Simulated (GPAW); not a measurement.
# CsPbCl3: convergence and level of theory in optics

How far do the settings move the optical read-outs of CsPbCl3?

Program: GPAW 26.7.0. Level of theory: DFT, LDA, plane-wave PAW (GPAW data sets), scalar-relativistic, RPA, optical limit. Results are calculated unless marked as measured.

## Step 1: Set-up

The structure is cubic, space group Pm-3m (No. 221). Conventional cell: a = 5.605 Å, b = 5.605 Å, c = 5.605 Å, α = 90.00°, β = 90.00°, γ = 90.00°. Nearest to Pb lie 6 Cl at 2.80 Å. Nearest to Cs lie 12 Cl at 3.96 Å. Cl has 2 Pb at 2.80 Å and 4 Cs at 3.96 Å nearest. Farther neighbours and most contacts between anions are not listed.

## Step 2: Ground state

The self-consistent density comes first; it also tells whether there is a gap, which decides the occupations and the need for a Drude term.

This step: DFT, LDA, plane-wave PAW (GPAW data sets), scalar-relativistic, ground state (GPAW 26.7.0).

Input file gs.py:

```python
from ase import Atoms
from ase.dft.bandgap import bandgap
from gpaw import GPAW, PW, FermiDirac

atoms = Atoms(['Pb', 'Cs', 'Cl', 'Cl', 'Cl'],
              cell=[[5.605000000000, 0.000000000000, 0.000000000000],
                    [0.000000000000, 5.605000000000, 0.000000000000],
                    [0.000000000000, 0.000000000000, 5.605000000000]],
              scaled_positions=[[0.500000000000, 0.500000000000, 0.500000000000],
                                [0.000000000000, 0.000000000000, 0.000000000000],
                                [0.500000000000, 0.000000000000, 0.500000000000],
                                [0.000000000000, 0.500000000000, 0.500000000000],
                                [0.500000000000, 0.500000000000, 0.000000000000]],
              pbc=[True, True, True])
atoms.calc = GPAW(mode=PW(400), xc='LDA', kpts={'size': (4, 4, 4), 'gamma': True},
                  occupations=FermiDirac(0.05), maxiter=150, txt='gs.txt')
print('energy (eV)', atoms.get_potential_energy())
print('Fermi level (eV)', atoms.calc.get_fermi_level())
print('valence electrons', atoms.calc.get_number_of_electrons())
print('gap (eV)', bandgap(atoms.calc, output=None)[0])
print('direct gap (eV)', bandgap(atoms.calc, direct=True, output=None)[0])
atoms.calc.write('gs.gpw')
```

The run is started by

```sh
> OMP_NUM_THREADS=1 python gs.py
```

Numbers of over 12 decimals in the logs are rounded to 6 here.

What it wrote:

```text
__  _  _
 | _ |_)|_||  |
 |__||  | ||/\| - 26.7.0

Versions:
  Python: 3.12.14
  ASE:    3.29.0
  Numpy:  2.5.5
  Scipy:  1.18.1
  Libxc:  7.0.0

Input parameters:
  mode=PW(ecut=400.0),
  kpts=MonkhorstPack(size=(4, 4, 4), gamma=True),
  maxiter=150,
  occupations=Occupations(name='fermi-dirac', width=0.05, fixmagmom=False),
  xc=XC(name='LDA')

Diagonalizing LCAO Hamiltonian
Converting LCAO to pw mode
[...]
|         14 |        -1.986 |     2.000 |
|         15 |        -1.986 |     2.000 |
[...]
|         24 |         8.725 |     0.000 |
|         25 |         8.725 |     0.000 |

Gap: 1.679 eV
Transition (v -> c):
  (s=0, k=9, n=21, [0.50, 0.50, 0.50]) -> (s=0, k=9, n=22, [0.50, 0.50, 0.50])
No difference between direct/indirect transitions

--- standard output ---
energy (eV) -19.421793
Fermi level (eV) 3.555718
valence electrons 44.0
gap (eV) 1.679471
direct gap (eV) 1.679471
[key lines of the parts left out:]
Converged in 8 steps
Free energy:     -19.421793
dipole moment: (-52.552266, -52.552266, -52.552266)  # |e|*Ang
```

Elapsed: 11 s, on 1 thread of Arm Neoverse V2, shared host; peak memory 0.17 GiB.

Read-outs, printed or worked out from the files:

| Quantity | Value |
| --- | --- |
| energy | -19.42 eV |
| Fermi energy | 3.556 eV |
| gap on the k-mesh | 1.679 eV |
| direct gap on the mesh | 1.679 eV |
| electrons | 44 |

There is a gap, 1.68 eV on this mesh (points off the mesh can give less), so no carriers' term is needed.

## Step 3: Bands for the response

At the fixed density, many empty bands are solved on the mesh of the response, since the spectrum sums over them.

This step: DFT, LDA, plane-wave PAW (GPAW data sets), scalar-relativistic, bands at fixed density (GPAW 26.7.0).

Input file nscf.py:

```python
from ase.dft.bandgap import bandgap
from gpaw import GPAW, FermiDirac

calc = GPAW('gs.gpw').fixed_density(kpts={'size': (6, 6, 6), 'gamma': True}, nbands=84, convergence={'bands': 78},
                                    occupations=FermiDirac(0.001), txt='nscf.txt')
print('gap (eV)', bandgap(calc, output=None)[0])
print('direct gap (eV)', bandgap(calc, direct=True, output=None)[0])
print('top band over the Fermi level (eV)', min(calc.get_eigenvalues(kpt=k)[77] for k in range(len(calc.get_ibz_k_points()))) - calc.get_fermi_level())
calc.write('full.gpw', mode='all')
```

The run is started by

```sh
> OMP_NUM_THREADS=1 python nscf.py
```

What it wrote:

```text
Diagonalizing LCAO Hamiltonian
Converting LCAO to pw mode
convergence criteria:
- Maximum integral of absolute [eigenst]ate change: 4e-08 eV^2 / valence electron
maximum number of iterations: 150

SCF iterations
|iter     |      energy | eigst |  dens |
|iter:   1||             | +3.48 |       |
|iter:   2||             | +2.34 |       |
|iter:   3||             | +1.48 |       |
[...]
|iter:  23||             | -7.01 |       |
|iter:  24||             | -7.32 |       |
|iter:  25||             | -7.63c|       |
SCF steps: 25
  __  _  _
 | _ |_)|_||  |
 |__||  | ||/\| - 26.7.0

Versions:
  Python: 3.12.14
  ASE:    3.29.0
  Numpy:  2.5.5
  Scipy:  1.18.1
  Libxc:  7.0.0

Input parameters:
  mode=PW(ecut=400.0),
  convergence={'bands': 78},
  gpts=array([27, 27, 27]),
  kpts=MonkhorstPack(size=(6, 6, 6), gamma=True),
  maxiter=150,
  nbands=84,
  occupations=Occupations(name='fermi-dirac', width=0.001, fixmagmom=False),
  parallel={},
  xc=XC(name='LDA')

--- standard output ---
gap (eV) 1.679471
direct gap (eV) 1.679471
top band over the Fermi level (eV) 20.975427
```

The job ended after 2.9 min (1 thread; peak memory 0.28 GiB).

## Step 4: Dielectric function, RPA

Transitions between filled and empty bands, summed over the zone, give the optical response, so mesh, band count and broadening shape it.

The induced potential is part of this response.

This step: DFT, LDA, plane-wave PAW (GPAW data sets), scalar-relativistic, RPA, optical limit (GPAW 26.7.0).

Input file df.py:

```python
from gpaw.response.df import DielectricFunction

df = DielectricFunction('full.gpw', frequencies={'type': 'nonlinear', 'domega0': 0.03, 'omega2': 8},
                        ecut=50,
                        eta=0.1,
                        nbands=78,
                        txt='df.txt')
for direction in ['x']:
    df.get_dielectric_function(xc='RPA', direction=direction, filename=f'df_{direction}.csv')
```

The run is started by

```sh
> OMP_NUM_THREADS=1 python df.py
```

What it wrote:

```text
Using integrator: PointIntegrator
NonLinearFrequencyDescriptor(from 0.000 to 45.517 eV, 453 points)
Nonperiodic BCs:  [False False False]
Using integrator: PointIntegrator
NonLinearFrequencyDescriptor(from 0.000 to 45.517 eV, 453 points)
Nonperiodic BCs:  [False False False]

Calculating chi0 body with:
    Ground state adapter containing:
    Number of spins: 1
    Number of kpoints: 216
    Number of irreducible kpoints: 20
    Number of completely occupied states: 22
    Number of partially occupied states: 22

    Linear response parametrization:
    q_c: [0.0, 0.0, 0.0]
[...]
Calculating chi0 optical extensions with:
    Ground state adapter containing:
    Number of spins: 1
    Number of kpoints: 216
    Number of irreducible kpoints: 20
    Number of completely occupied states: 22
    Number of partially occupied states: 22

    Linear response parametrization:
    Number of frequency points: 453
    Planewave cutoff: 50.0
    Number of bands: 78
    Number of planewaves: 147
    Broadening (eta): 0.1
Integrating chi0 head and wings.

Symmetries of q_c:
    Direct symmetries (Uq -> q): 48
    Indirect symmetries (TUq -> q): 0
In total 48 allowed symmetries.

20 groups of equivalent kpoints. 90.740741% reduction.

Integral kind: spectral function wings
```

It took 23 s on 1 thread; peak memory 0.74 GiB.

Numbers from this step:

```
electronic dielectric constant ε∞, mean over x, y and z (by symmetry where fewer were run) : 4.260
main peak of Im epsilon, first axis                                                        : 3.446 eV
```

The Im ε, E ∥ x has structure finer than the step of the table below, so its rows give means over 0.5 eV, whole bins alone (the curve runs from 0 to 21.0 eV). Peaks (eV: height): 2.28: 2.93, 2.86: 4.68, 3.43: 4.99, 4.24: 3.86, 4.89: 3.55, 5.51: 3.44, 6.66: 2.52.

Values under the direct gap are tails of Lorentzian lines. The Im ε, E ∥ x by photon energy; means over each step:

| photon energy (eV) | Im ε, E ∥ x |
| --- | --- |
| 0.5 | 0.0249 |
| 1.0 | 0.0711 |
| 1.5 | 0.513 |
| 2.0 | 0.994 |
| 2.5 | 1.60 |
| 3.0 | 2.97 |
| 3.5 | 3.54 |
| 4.0 | 2.85 |
| 4.5 | 3.01 |
| 5.0 | 3.03 |
| 5.5 | 2.99 |
| 6.0 | 2.23 |
| 6.5 | 2.12 |
| 7.0 | 1.83 |
| 7.5 | 1.75 |
| 8.0 | 2.32 |
| 8.5 | 1.83 |
| 9.0 | 1.52 |
| 9.5 | 1.15 |
| 10.0 | 1.16 |
| 10.5 | 1.35 |
| 11.0 | 1.89 |
| 11.5 | 1.24 |
| 12.0 | 1.28 |
| 12.5 | 1.23 |
| 13.0 | 1.36 |
| 13.5 | 1.31 |
| 14.0 | 1.13 |
| 14.5 | 1.31 |
| 15.0 | 1.46 |
| 15.5 | 1.22 |
| 16.0 | 0.969 |
| 16.5 | 0.938 |
| 17.0 | 0.942 |
| 17.5 | 0.777 |
| 18.0 | 0.784 |
| 18.5 | 0.731 |
| 19.0 | 0.631 |
| 19.5 | 0.574 |
| 20.0 | 0.579 |
| 20.5 | 0.538 |

## Step 5: Fewer bands

Against step 4, at the same geometry, the band count changes.

How many empty bands does the window need?

Edit df.py of step 4 so:

```diff
@@ -5,3 +5,3 @@
                         eta=0.1,
-                        nbands=78,
+                        nbands=40,
                         txt='df.txt')
```

The run is started by

```sh
> OMP_NUM_THREADS=1 python df.py
```

What it wrote:

```text
Using integrator: PointIntegrator
NonLinearFrequencyDescriptor(from 0.000 to 32.976 eV, 407 points)
Nonperiodic BCs:  [False False False]
Using integrator: PointIntegrator
NonLinearFrequencyDescriptor(from 0.000 to 32.976 eV, 407 points)
Nonperiodic BCs:  [False False False]

Calculating chi0 body with:
    Ground state adapter containing:
    Number of spins: 1
    Number of kpoints: 216
    Number of irreducible kpoints: 20
    Number of completely occupied states: 22
    Number of partially occupied states: 22

    Linear response parametrization:
    q_c: [0.0, 0.0, 0.0]
[...]
Calculating chi0 optical extensions with:
    Ground state adapter containing:
    Number of spins: 1
    Number of kpoints: 216
    Number of irreducible kpoints: 20
    Number of completely occupied states: 22
    Number of partially occupied states: 22

    Linear response parametrization:
    Number of frequency points: 407
    Planewave cutoff: 50.0
    Number of bands: 40
    Number of planewaves: 147
    Broadening (eta): 0.1
Integrating chi0 head and wings.

Symmetries of q_c:
    Direct symmetries (Uq -> q): 48
    Indirect symmetries (TUq -> q): 0
In total 48 allowed symmetries.

20 groups of equivalent kpoints. 90.740741% reduction.

Integral kind: spectral function wings
```

Wall time 12 s (1 thread); peak memory 0.69 GiB.

This step gave:

| Property | Result |
| --- | --- |
| electronic dielectric constant ε∞, mean over x, y and z (by symmetry where fewer were run) | 4.216 |
| main peak of Im epsilon, first axis | 3.447 eV |

The runs together. The Im ε by photon energy; read off at these points:

| photon energy (eV) | base run | fewer bands |
| --- | --- | --- |
| 0.00 | 0 | 0 |
| 0.50 | 0.0243 | 0.0242 |
| 1.00 | 0.0667 | 0.0665 |
| 1.50 | 0.360 | 0.358 |
| 2.00 | 0.577 | 0.574 |
| 2.50 | 0.955 | 0.952 |
| 2.86 | 4.67 | 4.66 |
| 3.00 | 2.65 | 2.65 |
| 3.43 | 4.99 | 4.98 |
| 3.50 | 4.45 | 4.46 |
| 4.00 | 2.99 | 2.98 |
| 4.24 | 3.84 | 3.84 |
| 4.50 | 2.85 | 2.85 |
| 4.89 | 3.54 | 3.53 |
| 5.00 | 3.15 | 3.14 |
| 5.50 | 3.40 | 3.40 |
| 6.00 | 2.20 | 2.20 |
| 6.50 | 2.17 | 2.15 |
| 7.00 | 1.77 | 1.78 |
| 7.50 | 1.64 | - |
| 8.00 | 2.26 | - |
| 8.50 | 1.76 | - |
| 9.00 | 1.47 | - |
| 9.50 | 1.06 | - |
| 10.00 | 1.10 | - |
| 10.50 | 1.33 | - |
| 11.00 | 2.22 | - |
| 11.50 | 1.21 | - |
| 12.00 | 1.28 | - |
| 12.50 | 1.13 | - |
| 13.00 | 1.31 | - |
| 13.50 | 1.36 | - |
| 14.00 | 1.12 | - |
| 14.50 | 1.27 | - |
| 15.00 | 1.41 | - |
| 15.50 | 1.14 | - |
| 16.00 | 0.983 | - |
| 16.50 | 0.932 | - |
| 17.00 | 0.987 | - |
| 17.50 | 0.808 | - |
| 18.00 | 0.763 | - |
| 18.50 | 0.685 | - |
| 19.00 | 0.660 | - |
| 19.50 | 0.551 | - |
| 20.00 | 0.581 | - |
| 20.50 | 0.535 | - |

ε∞ goes from 4.26 to 4.22 and the main peak stays at 3.45 eV, at about the same cost with the bands' step included (this step alone took 12 s, against 23 s).

## Step 6: Long-range kernel, α = 0.8 with scissors of 1.5 eV

A model kernel that shifts strength to the edge, as excitons do.

This step: DFT, LDA, plane-wave PAW (GPAW data sets), scalar-relativistic, linear-response TDDFT with the long-range kernel, α = 0.8, optical limit (GPAW 26.7.0).

Input file df.py:

```python
from gpaw.response.df import DielectricFunction

df = DielectricFunction('full.gpw', frequencies={'type': 'nonlinear', 'domega0': 0.03, 'omega2': 8},
                        ecut=50,
                        eta=0.1,
                        nbands=78,
                        eshift=1.5,
                        txt='df.txt')
for direction in ['x']:
    df.get_dielectric_function(xc='LR0.8', direction=direction, filename=f'df_{direction}.csv')
```

The run is started by

```sh
> OMP_NUM_THREADS=1 python df.py
```

What it wrote:

```text
Using integrator: PointIntegrator
NonLinearFrequencyDescriptor(from 0.000 to 45.517 eV, 453 points)
Nonperiodic BCs:  [False False False]
Using integrator: PointIntegrator
NonLinearFrequencyDescriptor(from 0.000 to 45.517 eV, 453 points)
Nonperiodic BCs:  [False False False]

Calculating chi0 body with:
    Ground state adapter containing:
    Number of spins: 1
    Number of kpoints: 216
    Number of irreducible kpoints: 20
    Number of completely occupied states: 22
    Number of partially occupied states: 22

    Linear response parametrization:
    q_c: [0.0, 0.0, 0.0]
[...]
Calculating chi0 optical extensions with:
    Ground state adapter containing:
    Number of spins: 1
    Number of kpoints: 216
    Number of irreducible kpoints: 20
    Number of completely occupied states: 22
    Number of partially occupied states: 22

    Linear response parametrization:
    Number of frequency points: 453
    Planewave cutoff: 50.0
    Number of bands: 78
    Number of planewaves: 147
    Broadening (eta): 0.1
Integrating chi0 head and wings.

Symmetries of q_c:
    Direct symmetries (Uq -> q): 48
    Indirect symmetries (TUq -> q): 0
In total 48 allowed symmetries.

20 groups of equivalent kpoints. 90.740741% reduction.

Integral kind: spectral function wings
```

Wall time 23 s (1 thread); peak memory 0.74 GiB.

Read-outs, printed or worked out from the files:

```
electronic dielectric constant ε∞, mean over x, y and z (by symmetry where fewer were run) : 4.009
main peak of Im epsilon, first axis                                                        : 4.322 eV
```

(Continued in part 2 of 2.)

[Machine, clock and banner lines and Python warnings are left out of the logs.]

[Logs are printed without paths, hosts, clocks, repeated set-up lines and the standing remarks that a program may print on its own settings, such as how far it seeks lower states.]

[Hosts, paths, dates, database ids (printed as entryN), source tags and the programs' standing remarks are cut or masked in the printed files.]
